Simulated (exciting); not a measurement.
Consider Ag3SI, space group R3.

```xyz
5
Lattice="3.4417 1.9871 2.8101 -3.4417 1.9871 2.8101 0.0000 -3.9741 2.8101" Properties=species:S:1:pos:R:3 pbc="T T T"
I     0.0000    0.0000    4.2152
Ag    3.0012   -0.3040    4.0382
Ag   -1.7639   -2.4471    4.0382
Ag   -1.2373    2.7511    4.0382
S     0.0000    0.0000    0.2689
```

Absorber: atom 5, with 6 Ag at 2.52 Å (6-fold, site symmetry 3). Method: exciting, all-electron LAPW+lo, LDA, exchange and screened direct term (singlet BSE), 2×2×2 shifted k points, 39 conduction bands, |G+q| up to 3 bohr⁻¹ (2.5 in the exchange term), full RPA screening with nempty = 71, Lorentzian half width 0.45 eV.

Q: What does the S L₂,₃ spectrum look like, and is there a bound core exciton?

Bound core exciton? Undecided on this mesh: the first bright state (over 5 % of the brightest) lies at 0.55 eV from the Kohn–Sham onset and at -0.87 eV from the lowest bare transition of its own mesh. Maxima (height): 1.8 eV (0.24), 10.1 eV (0.86), 11.7 eV (1.00), 14.7 eV (0.80), 16.0 eV (0.88), 17.2 eV (0.80) and 19.9 eV (0.57); 1 lower ones aren't listed.

Energy from the Kohn–Sham onset, core level to the lowest empty state found on the meshes used; Im ε in relative units:

```
E (eV)  Im ε
  -2.0  0.02
  -1.5  0.02
  -1.0  0.03
  -0.5  0.05
   0.0  0.10
   0.5  0.21
   1.0  0.18
   1.5  0.21
   2.0  0.24
   2.5  0.22
   3.0  0.21
   3.5  0.22
   4.0  0.23
   4.5  0.24
   5.0  0.25
   5.5  0.26
   6.0  0.27
   6.5  0.34
   7.0  0.45
   7.5  0.54
   8.0  0.64
   8.5  0.68
   9.0  0.70
   9.5  0.71
  10.0  0.86
  10.5  0.80
  11.0  0.81
  11.5  0.97
  12.0  0.93
  12.5  0.79
  13.0  0.79
  13.5  0.74
  14.0  0.69
  14.5  0.76
  15.0  0.77
  15.5  0.76
  16.0  0.88
  16.5  0.81
  17.0  0.79
  17.5  0.75
  18.0  0.63
  18.5  0.63
  19.0  0.54
  19.5  0.53
  20.0  0.57
```

A mesh of 8 points doesn't converge binding energies, and fine structure above the first lines is partly noise of the mesh. Exchange and the short-range direct term aren't converged in the kernel cutoff. The zero comes from the unshifted 3×3×3 ground-state mesh; it is exact only where the band minimum lies on that mesh. The conduction states carry no spin here, so the exchange coupling to the spinor core hole is only partly held. The Kohn–Sham onset, 150 eV, is no photon energy (tabulated edge of the element: 162.5 eV): the scale needs a rigid shift. Bands and screening come from semilocal DFT, whose small gap overscreens. Vibrations and energy-dependent lifetimes are left out. The structure is a published determination, not relaxed.

Wall times in the study that this comes from, which may hold more runs than are used here (exciting, LDA, LAPW, Ag3SI, 5 atoms), all on 4 MPI ranks of Arm Neoverse V1, shared host:

| run | k-mesh | empty bands | runs | wall time |
| --- | --- | --- | --- | --- |
| SCF | 3×3×3 | – | 2 | 50 to 56 s each |
| core-level BSE | 2×2×2 | 39 | 1 | 5.9 min |

Each time is that of one step. Some steps read the files of earlier runs, which need not all be listed here.

[Banner, clock and machine lines of the logs are left out without a mark of their own.]

[Logs are printed without paths, hosts, clocks, repeated set-up lines and the standing remarks that a program may print on its own settings, such as how far it seeks lower states.]

[Hosts, paths, dates, database ids (printed as entryN), source tags and the programs' standing remarks are cut or masked in the printed files.]
